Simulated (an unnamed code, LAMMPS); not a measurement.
# Liquid aqueous FeCl2 at 298 K (168 atoms): a short ab initio trajectory

How do the atoms of liquid aqueous FeCl2 at 298 K (168 atoms) move, and what local order do they keep?

Calculated with the unnamed code; Kohn-Sham DFT, RPBE, PAW (set soft_2), plane waves.

**Experiments to compare with.** In situ Fe K-edge EXAFS of FeCl2 aqueous solutions, fitted with a FEFF6 model of the first Fe coordination shell; the same distance was found at all concentrations (1–4 mol/L) and temperatures (25–80 °C) (“Structure and Population of Complex Ionic Species in FeCl2 Aqueous Solution by X-ray Absorption Spectroscopy”, 2022, PMC8839570): nearest Fe–O distance 2.095 Å at 298 K; nearest Fe–Cl distance 2.33 Å at 298 K; number of O about Fe 5 at 298 K; number of Cl about Fe 1 at 298 K.

**1. Starting point**

The cell holds 168 atoms: 55 O, 110 H, 1 Fe and 2 Cl. Its edges and angles: a = 11.886 Å, b = 11.886 Å, c = 11.886 Å, α = 90.0°, β = 90.0°, γ = 90.0°. 55 H2O, 1 Fe2+, 2 Cl- placed at random, at 1.1 g/cm³; overlaps pushed apart, then 10 ps at 398 K with divalent ions of Li, Roberts, Chakravorty and Merz (J. Chem. Theory Comput. 9, 2733 (2013)); Joung-Cheatham ions (J. Phys. Chem. B 112, 9020 (2008)); SPC/E water (Berendsen, Grigera and Straatsma, J. Phys. Chem. 91, 6269 (1987)). Snapshot after 20 ps at 298 K and fixed volume.

Before any run, some limits are plain. The network of contacts between molecules at the start is that of the classical potential that made the cell. The functional has no dispersion term, which matters for the binding between molecules or layers. The density was typed from a rule of thumb and may lie off the real one at this temperature. Without a Hubbard term or exact exchange, open shells on Fe are likely too delocalised. The Brillouin zone is sampled at Γ only, in a cell whose shortest periodic width is 12 Å.

**2. The classical run that made the cell**

A classical potential makes the cell.

This step: classical MD, divalent ions of Li, Roberts, Chakravorty and Merz (J. Chem. Theory Comput. 9, 2733 (2013)); Joung-Cheatham ions (J. Phys. Chem. B 112, 9020 (2008)); SPC/E water (Berendsen, Grigera and Straatsma, J. Phys. Chem. 91, 6269 (1987)) (LAMMPS 22 Jul 2025 - Update 4).

in.lmp

```
# liquid aqueous FeCl2
units real
atom_style full
boundary p p p
bond_style harmonic
angle_style harmonic
dihedral_style opls
improper_style harmonic
special_bonds lj 0 0 0.5 coul 0 0 0.75
read_data data.lmp
neigh_modify delay 0 every 1 check yes one 4000
comm_modify cutoff 12.0
timestep 0.5
thermo_style custom step time temp pe press density
thermo_modify norm yes
# push overlapping molecules apart
pair_style soft 2.6
pair_coeff * * 0.0
variable a equal ramp(1,60)
fix ad all adapt 1 pair soft a * * v_a
velocity all create 398 711784 mom yes dist gaussian
fix lim all nve/limit 0.03
fix lan all langevin 398 398 50 711785 zero yes
thermo 1000
run 3000 post no
unfix ad
pair_style lj/cut/coul/long 9.0
pair_modify mix arithmetic tail yes
pair_coeff 1 1 0.1553 3.1660   # O
pair_coeff 2 2 0.0000 1.0000   # H
pair_coeff 3 3 0.0095 2.4126   # Fe
pair_coeff 4 4 0.0128 4.8305   # Cl
kspace_style pppm 1.0e-4
thermo 100
# [... 17 lines left out ...]
compute msd all msd com yes
thermo 5000
fix md all nvt temp 298 298 100
run 20000 post no
print "== T298: mean square displacement over the hold $(c_msd[4]:%.2f) A^2"
unfix md
uncompute msd
write_dump all custom T298.dump id type xs ys zs modify sort id
```

Run with:

```bash
$ lmp -in in.lmp -log none -nocite
```

Numbers of over 12 decimals in the logs are rounded to 6 here.

What it wrote:

```text
LAMMPS (22 Jul 2025 - Update 4)
Reading data file ...
  orthogonal box = (0 0 0) to (11.8865 11.8865 11.8865)
  168 atoms
  orthogonal box = (0 0 0) to (11.8865 11.8865 11.8865)
  110 bonds
  55 angles
   Step          Time           Temp          PotEng         Press         Density
         0   0              398            0.24254918     9680.1534      1.1049988
      1000   500            394.62189      0.87744604     37865.551      1.1049988
      2000   1000           380.41129      0.84779701     37900.777      1.1049988
      3000   1500           385.98054      0.82375149     53502.299      1.1049988
[... 29 lines left out ...]
   Step          Time           Temp          PotEng         Press         Density
[... 4 lines left out ...]
   Step          Time           Temp          PotEng         Press         Density
[... 2 lines left out ...]
     25000   24000          304.67134     -7.4509814     -923.8104       1.1049988
     30000   29000          288.53659     -7.2827964      467.89792      1.1049988
     35000   34000          282.62854     -7.3614852      206.10322      1.1049988
     37000   36000          300.93558     -7.4494097      1437.4268      1.1049988
== T298: mean square displacement over the hold 21.61 A^2
```

The input also reads data.lmp (atoms, bonds and types; not printed here).

**3. Single point at the start**

A single point comes first, to see the forces before anything moves.

input.yaml

```yaml
crystal:
  lattice:
    - [11.8865, 0.0, 0.0]
    - [0.0, 11.8865, 0.0]
    - [0.0, 0.0, 11.8865]
  atoms:
    - { symbol: O, position: [0.93317, 0.61613, 0.7137] }
    - { symbol: H, position: [0.95758, 0.69107, 0.74312] }
    - { symbol: H, position: [0.86131, 0.59338, 0.75106] }
    - { symbol: O, position: [0.24308, 0.85069, 0.42111] }
    - { symbol: H, position: [0.2258, 0.83097, 0.50105] }
    - { symbol: H, position: [0.23964, 0.78126, 0.37372] }
    - { symbol: O, position: [0.47327, 0.16558, 0.2637] }
    - { symbol: H, position: [0.4915, 0.20885, 0.33351] }
    - { symbol: H, position: [0.4044, 0.19795, 0.22783] }
    - { symbol: O, position: [0.91358, 0.2927, 0.87126] }
    - { symbol: H, position: [0.97124, 0.35294, 0.86012] }
    - { symbol: H, position: [0.95067, 0.2173, 0.86724] }
    - { symbol: O, position: [0.42673, 0.08385, 0.84705] }
    - { symbol: H, position: [0.42651, 0.16757, 0.83878] }
    - { symbol: H, position: [0.41589, 0.0482, 0.77162] }
    - { symbol: O, position: [0.6371, 0.07062, 0.93603] }
    - { symbol: H, position: [0.68418, 0.02061, 0.88745] }
    - { symbol: H, position: [0.55602, 0.0613, 0.91561] }
    - { symbol: O, position: [0.30933, 0.31491, 0.18322] }
    - { symbol: H, position: [0.36359, 0.35807, 0.13557] }
    - { symbol: H, position: [0.25041, 0.3671, 0.21292] }
    - { symbol: O, position: [0.69572, 0.3077, 0.81211] }
    - { symbol: H, position: [0.65307, 0.23575, 0.82112] }
    - { symbol: H, position: [0.77204, 0.29958, 0.84657] }
    - { symbol: O, position: [0.95185, 0.06396, 0.10662] }
    - { symbol: H, position: [0.87983, 0.02506, 0.12604] }
    - { symbol: H, position: [0.95223, 0.083, 0.02467] }
    - { symbol: O, position: [0.64855, 0.99914, 0.63015] }
    - { symbol: H, position: [0.67169, 0.9447, 0.68997] }
    - { symbol: H, position: [0.71692, 0.03587, 0.59769] }
    - { symbol: O, position: [0.65879, 0.81272, 0.39474] }
    - { symbol: H, position: [0.73838, 0.82944, 0.41626] }
    [... 130 atom lines left out ...]
    - { symbol: O, position: [0.28927, 0.42586, 0.52956] }
    - { symbol: H, position: [0.33363, 0.45365, 0.46369] }
    - { symbol: H, position: [0.33214, 0.44055, 0.60044] }
    - { symbol: Fe, position: [0.07819, 0.06035, 0.23226], spin: 4.0 }
    - { symbol: Cl, position: [0.07673, 0.05133, 0.88373] }
    - { symbol: Cl, position: [0.15743, 0.66682, 0.18844] }
magnetization:
  spin_polarized: true
kpoints:
  mp_grid: { grid: [1, 1, 1] }
hamiltonian:
  xc: rpbe
scf:
  occupations: { method: fermi_dirac, width: 0.05 }
  lower_state_search: "off"
output:
  forces: true
```

Run with:

```bash
$ dft run input.yaml --threads 8 --pin off --max-ram 15872MiB --backend cpu --events-out ev --progress --plain --runs-dir out
```

What it wrote:

```text
Engine: dft, aarch64-unknown-linux-gnu
Pseudopotentials: kind: paw
Pseudopotential: O, paw, valence charge 6, recommended cutoff 420 eV (normal), O.paw
Pseudopotential: H, paw, valence charge 1, recommended cutoff 420 eV (normal), H.paw
Pseudopotential: Fe, paw, valence charge 16, recommended cutoff 420 eV (normal), Fe.paw
Pseudopotential: Cl, paw, valence charge 7, recommended cutoff 420 eV (normal), Cl.paw
[... 5 lines on functional and potentials left out ...]
Crystal: 168 atoms, lattice volume = 1679.430 Å³
Basis set: ecut = 420 eV, 32795 PW (Γ), exchange–correlation on 160×160×160 points (8 copies of the dense FFT grid, shifted against one another)
Bands: 405, of which v1, the nominal top of the filled ones, is band 235 counted from 1 (234 counted from 0)
Symmetry: 1 space group operations
Space group: P1 (ITA 1), of the structure as read, at distance tolerance 1.2e-4 Å
Magnetic group: BNS 1.1 (UNI 1), of the structure as read, at distance tolerance 1.2e-4 Å
k-points: 1
[... 12 lines on functional and potentials left out ...]
Starting moments: Σ|m| = 4 μB on 1 of 168 sites
Initial wavefunctions: pseudopotential atomic-orbital guess
Functional: x = rpbe, c = pbe(β = 0.066725)
SCF iter   1: F=—  HF=-39842.893152 eV  |F-HF|=—  |Δ(HF+E_count)|=         —  Δρ=1.11e-1 (↑6.08e-2 ↓1.11e-1)  dr2=5.80e2  dr2_m=1.99e1  M=0.006 μB ∫|m|=0.359 μB  β_m=0.30  ethr=3.10e-3  ⟨swp⟩=6.0  Hψ=3951  notcnv=0  defer=200
preconditioner: auto → Resta (q_TF=auto, 2.207 Å⁻¹)  ε∞=2.0  [insulator: Δε(μ)=0.254 eV  Ē_g=18.990 eV  σ=0.050 eV  W_gap=0.85  n_scr=304 (ndim 8)  ℏωp=19.2 eV  f_vac=0.147  D(μ)=7.86/eV (n_scr^D=26)  ε∞_Penn≈2.0]
spin=Collinear: Resta preconditioning applied to the charge; magnetization (m = ρ↑ − ρ↓) channel mixes plain (no charge-response kernel on spin).
SCF iter   2: F=—  HF=-39778.488346 eV  |F-HF|=—  |Δ(HF+E_count)|=    6.44e1  Δρ=1.07e-1 (↑1.07e-1 ↓4.30e-2)  dr2=4.88e2  dr2_m=1.98e1  M=0.016 μB ∫|m|=0.275 μB  β_m=0.30  ethr=3.10e-3  ⟨swp⟩=5.5  Hψ=1945  notcnv=0  defer=318
Mixer restart at iter 2: flushing history
spin-set hold released at iteration 2 (the charge has settled, or the pull on large starting moments outlasts its swing): the magnetisation degrees of freedom join the quasi-Newton model from the next iteration; the mixer history was flushed
SCF iter   3: F=—  HF=-39820.476206 eV  |F-HF|=—  |Δ(HF+E_count)|=    4.20e1  Δρ=9.31e-2 (↑4.67e-2 ↓9.31e-2)  dr2=4.37e2  dr2_m=9.58e0  M=-0.000 μB ∫|m|=0.209 μB  β_m=0.24  ethr=3.10e-3  ⟨swp⟩=3.5  Hψ=1945  notcnv=0  defer=304
SCF iter   4: F=—  HF=-39746.359433 eV  |F-HF|=—  |Δ(HF+E_count)|=    7.41e1  Δρ=3.72e-2 (↑2.63e-2 ↓3.72e-2)  dr2=9.77e1  dr2_m=9.77e-1  M=2.021 μB ∫|m|=2.078 μB  β_m=0.38  ethr=3.10e-3  ⟨swp⟩=3.0  Hψ=1578  notcnv=0  defer=322
SCF iter   5: F=—  HF=-39745.661154 eV  |F-HF|=—  |Δ(HF+E_count)|=   6.98e-1  Δρ=4.03e-2 (↑2.27e-2 ↓4.03e-2)  dr2=6.70e1  dr2_m=2.55e0  M=3.999 μB ∫|m|=4.068 μB  β_m=0.35  ethr=3.10e-3  ⟨swp⟩=3.5  Hψ=1433  notcnv=0  defer=324
SCF iter   6: F=—  HF=-39740.805160 eV  |F-HF|=—  |Δ(HF+E_count)|=    4.86e0  Δρ=1.72e-2 (↑1.25e-2 ↓1.72e-2)  dr2=4.55e0  dr2_m=2.00e0  M=4.007 μB ∫|m|=4.052 μB  β_m=0.67  ethr=3.10e-3  ⟨swp⟩=4.0  Hψ=1446  notcnv=0  defer=313
SCF iter   7: F=—  HF=-39741.194606 eV  |F-HF|=—  |Δ(HF+E_count)|=   3.89e-1  Δρ=2.46e-2 (↑5.99e-3 ↓2.46e-2)  dr2=1.33e1  dr2_m=2.71e0  M=5.003 μB ∫|m|=5.036 μB  β_m=0.65  ethr=9.69e-4  ⟨swp⟩=2.0  Hψ=1302  notcnv=0  defer=324  recentre
SCF iter   8: F=—  HF=-39741.574763 eV  |F-HF|=—  |Δ(HF+E_count)|=   3.80e-1  Δρ=9.50e-3 (↑7.99e-3 ↓9.50e-3)  dr2=3.66e0  dr2_m=1.46e-1  M=4.000 μB ∫|m|=4.047 μB  β_m=0.56  ethr=9.69e-4  ⟨swp⟩=2.0  Hψ=1406  notcnv=0  defer=322
SCF iter   9: F=—  HF=-39740.996940 eV  |F-HF|=—  |Δ(HF+E_count)|=   5.78e-1  Δρ=8.05e-3 (↑4.49e-3 ↓8.05e-3)  dr2=1.59e0  dr2_m=2.45e-1  M=4.000 μB ∫|m|=4.065 μB  β_m=0.78  ethr=7.79e-4  ⟨swp⟩=2.0  Hψ=1416  notcnv=0  defer=322
[...]
SCF iter  17: F=—  HF=-39740.579416 eV  |F-HF|=—  |Δ(HF+E_count)|=   6.44e-5  Δρ=1.27e-4 (↑4.68e-5 ↓1.27e-4)  dr2=1.72e-4  dr2_m=5.64e-5  M=4.035 μB ∫|m|=4.100 μB  β_m=0.88  ethr=4.82e-8  ⟨swp⟩=3.0  Hψ=1198  notcnv=0  defer=322
SCF iter  18: F=—  HF=-39740.579577 eV  |F-HF|=—  |Δ(HF+E_count)|=   1.62e-4  Δρ=8.96e-5 (↑3.73e-5 ↓8.96e-5)  dr2=1.03e-4  dr2_m=2.82e-5  M=4.033 μB ∫|m|=4.098 μB  β_m=0.81  ethr=3.65e-8  ⟨swp⟩=3.0  Hψ=1312  notcnv=0  defer=322
SCF iter  19: F=—  HF=-39740.579655 eV  |F-HF|=—  |Δ(HF+E_count)|=   7.75e-5  Δρ=5.52e-5 (↑2.54e-5 ↓5.52e-5)  dr2=5.33e-5  dr2_m=8.26e-6  M=4.033 μB ∫|m|=4.097 μB  β_m=0.73  ethr=2.18e-8  ⟨swp⟩=3.0  Hψ=1429  notcnv=0  defer=322
SCF iter  20: F=—  HF=-39740.579582 eV  |F-HF|=—  |Δ(HF+E_count)|=   7.32e-5  Δρ=4.17e-5 (↑5.87e-6 ↓4.17e-5)  dr2=1.33e-5  dr2_m=6.44e-6  M=4.034 μB ∫|m|=4.099 μB  β_m=0.87  ethr=1.13e-8  ⟨swp⟩=3.0  Hψ=1242  notcnv=0  defer=322
SCF iter  21: F=—  HF=-39740.579590 eV  |F-HF|=—  |Δ(HF+E_count)|=   8.60e-6  Δρ=2.44e-5 (↑1.30e-5 ↓2.44e-5)  dr2=1.35e-5  dr2_m=1.38e-6  M=4.034 μB ∫|m|=4.099 μB  β_m=0.79  ethr=2.83e-9  ⟨swp⟩=3.0  Hψ=965  notcnv=0  defer=322
SCF iter  22: F=—  HF=-39740.579591 eV  |F-HF|=—  |Δ(HF+E_count)|=   6.42e-7  Δρ=2.11e-5 (↑4.69e-6 ↓2.11e-5)  dr2=5.59e-6  dr2_m=1.52e-6  M=4.033 μB ∫|m|=4.098 μB  β_m=0.89  ethr=2.83e-9  ⟨swp⟩=3.0  Hψ=1080  notcnv=0  defer=322
SCF iter  23: F=—  HF=-39740.579592 eV  |F-HF|=—  |Δ(HF+E_count)|=   1.36e-6  Δρ=1.28e-5 (↑7.86e-6 ↓1.28e-5)  dr2=4.05e-6  dr2_m=3.68e-7  M=4.033 μB ∫|m|=4.098 μB  β_m=0.79  ethr=1.19e-9  ⟨swp⟩=3.0  Hψ=1065  notcnv=0  defer=322
SCF iter  24: F=—  HF=-39740.579592 eV  |F-HF|=—  |Δ(HF+E_count)|=   4.41e-8  Δρ=9.93e-6 (↑4.87e-6 ↓9.93e-6)  dr2=2.75e-6  dr2_m=2.29e-7  M=4.034 μB ∫|m|=4.098 μB  β_m=0.68  ethr=8.61e-10  ⟨swp⟩=2.5  Hψ=961  notcnv=0  defer=322
SCF iter  25: F=—  HF=-39740.579592 eV  |F-HF|=—  |Δ(HF+E_count)|=   1.94e-9  Δρ=4.03e-6 (↑2.64e-6 ↓4.03e-6)  dr2=4.54e-7  dr2_m=3.27e-8  M=4.034 μB ∫|m|=4.098 μB  β_m=0.62  ethr=5.86e-10  ⟨swp⟩=2.0  Hψ=960  notcnv=0  defer=322
SCF iter  26: F=-39740.579592 eV  HF=-39740.579592 eV  |F-HF|=6.84e-8  |Δ(HF+E_count)|=   2.15e-8  Δρ=1.65e-6 (↑8.56e-7 ↓1.65e-6)  dr2=8.11e-8  dr2_m=6.25e-9  M=4.034 μB ∫|m|=4.098 μB  ethr=2.13e-11  ⟨swp⟩=2.5  Hψ=2249  notcnv=0
SCF 1 converged in 26 iterations: F = -39740.579592 eV  dr2 = 8.11e-8
  greatest PAW one-centre occupation: 1.005 electrons in one spin orbital (limit 2), on the Fe atom at site 165 (counted from 0), in its partial waves of l = 1
SCF converged after 26 iterations
Magnetization: 4.0337 μB (237.0168 up, 232.9832 down)
Absolute magnetization: 4.0982 μB (∫|ρ↑−ρ↓|, with the PAW one-centre terms)
Spin contamination: 0.0237 ħ² per cell (⟨S²⟩ above its minimum at these occupations)
Per-site moments (μB) at R_I (Å): [(-2.208580947929911e-6, 0.412485), (-1.1498826012080799e-6, 0.412491), (-1.230241750007651e-6, 0.412485), (0.000238314, 0.412505), (1.429292270250813e-5, [...]
Free energy (F): -39740.579592 eV
Harris-Foulkes:  -39740.579592 eV  (|F-HF|=6.84e-8)
Internal energy: -39740.563798 eV  (E = F + TS)
E sigma→0 (E₀):  -39740.571695 eV
Entropy (-TS):   -0.015794 eV (-0.094 meV/atom)
Fermi energy:    2.253626 eV
--- Per-component energies (eV) ---
  E_band       = -4660.385957
  E_kinetic    = 11812.200671
  E_local      = -41183.762590  (includes V_loc(G=0)·N_el)
  E_nonlocal   = 3070.850738
  E_hartree    = 15389.788801
  E_xc         = -5366.205951
  E_vxc        = -6800.323022  (∫ρ·V_xc dr)
  E_paw        = -11559.595348  (= ΣΔE_a)
  E_vpaw       = -2338.962816  (= ΣTr[D̂ρ^β])
  E_aug_tail   = 0.008471  (compensation charges beyond the density's cutoff)
  E_ewald      = -11902.567048
  E_core_change = -1.281543  (= ΣΔE_core)
  E_smearing   = -0.015794  (= −TS)
  E_closure    = 0.000000  (closes the sum)
  Σ components = -39740.579592   (vs F -39740.579592, Δ=0.00e0)
--- Forces (eV/Å), atoms counted from 1 ---
  atom   1  O      0.21374269    -0.13391212     0.26728547
  atom   2  H     -0.99062070    -0.53186052    -0.15719080
  atom   3  H      0.21799180     0.57133388     0.10307658
  atom   4  O      0.27738990    -0.87678207     0.12430474
  atom   5  H      0.00843446    -0.50707645    -1.48412645
  atom   6  H     -0.24616726     0.77170124     1.03632695
  atom   7  O     -0.25847974     0.41506723    -0.06940112
  atom   8  H     -0.42672986    -0.53394621    -0.61399309
  atom   9  H      0.74950444     0.09165889     0.92536528
  atom  10  O      0.32651547    -0.85880641     0.41829462
  atom  11  H     -0.02484792    -0.50426376     0.01363024
  atom  12  H     -0.24123389     1.13014831    -0.09336184
  atom  13  O     -0.38287792    -0.74631868    -0.23367415
  atom  14  H      0.03793158    -0.58292419    -0.39109426
[...]
atom 167  Cl    -0.08757332     0.20011059    -0.41952273
  atom 168  Cl    -0.17822222    -0.48214891     0.17628227
  max |Σ_I F_I| component: 2.32e-5 eV/Å
```

The job ended after 35 s (8 threads of Arm Neoverse V2, shared host; peak memory 3.6 GiB; 4.5 min of CPU time).

Numbers from this run:

| Item | Value |
| --- | --- |
| free energy | -39740.5796 eV |
| free energy per atom | -236.5511 eV/atom |
| SCF cycles | 26 |
| r.m.s. force component | 0.5614 eV/Å |
| longest force | 1.958 eV/Å |
| Fermi energy | 2.254 eV |
| total moment | 4.034 μB |
| absolute moment | 4.098 μB |

The r.m.s. force component of 0.56 eV/Å sets the starting point.

Neighbours are counted within 1.21 Å (H-O), 2.58 Å (O-Fe).

Length of the force by element and coordination:

| element | coordination | atoms | mean length of the force (eV/Å) | spread | least | most |
| --- | --- | --- | --- | --- | --- | --- |
| Cl | all | 2 | 0.508 | 0.0352 | 0.473 | 0.543 |
| Fe | all | 1 | 1.17 | 0 | 1.17 | 1.17 |
| H | all | 110 | 0.991 | 0.309 | 0.277 | 1.62 |
| O | all | 55 | 0.747 | 0.375 | 0.131 | 1.96 |
| O | 2 | 49 | 0.660 | 0.264 | 0.131 | 1.18 |
| O | 3 | 6 | 1.46 | 0.385 | 0.74 | 1.96 |

(Part 1 of 3 ends here.)

[Logs are printed without paths, hosts, clocks, repeated set-up lines and the standing remarks that a program may print on its own settings, such as how far it seeks lower states.]

[Hosts, paths, dates, database ids (printed as entryN), source tags and the programs' standing remarks are cut or masked in the printed files.]
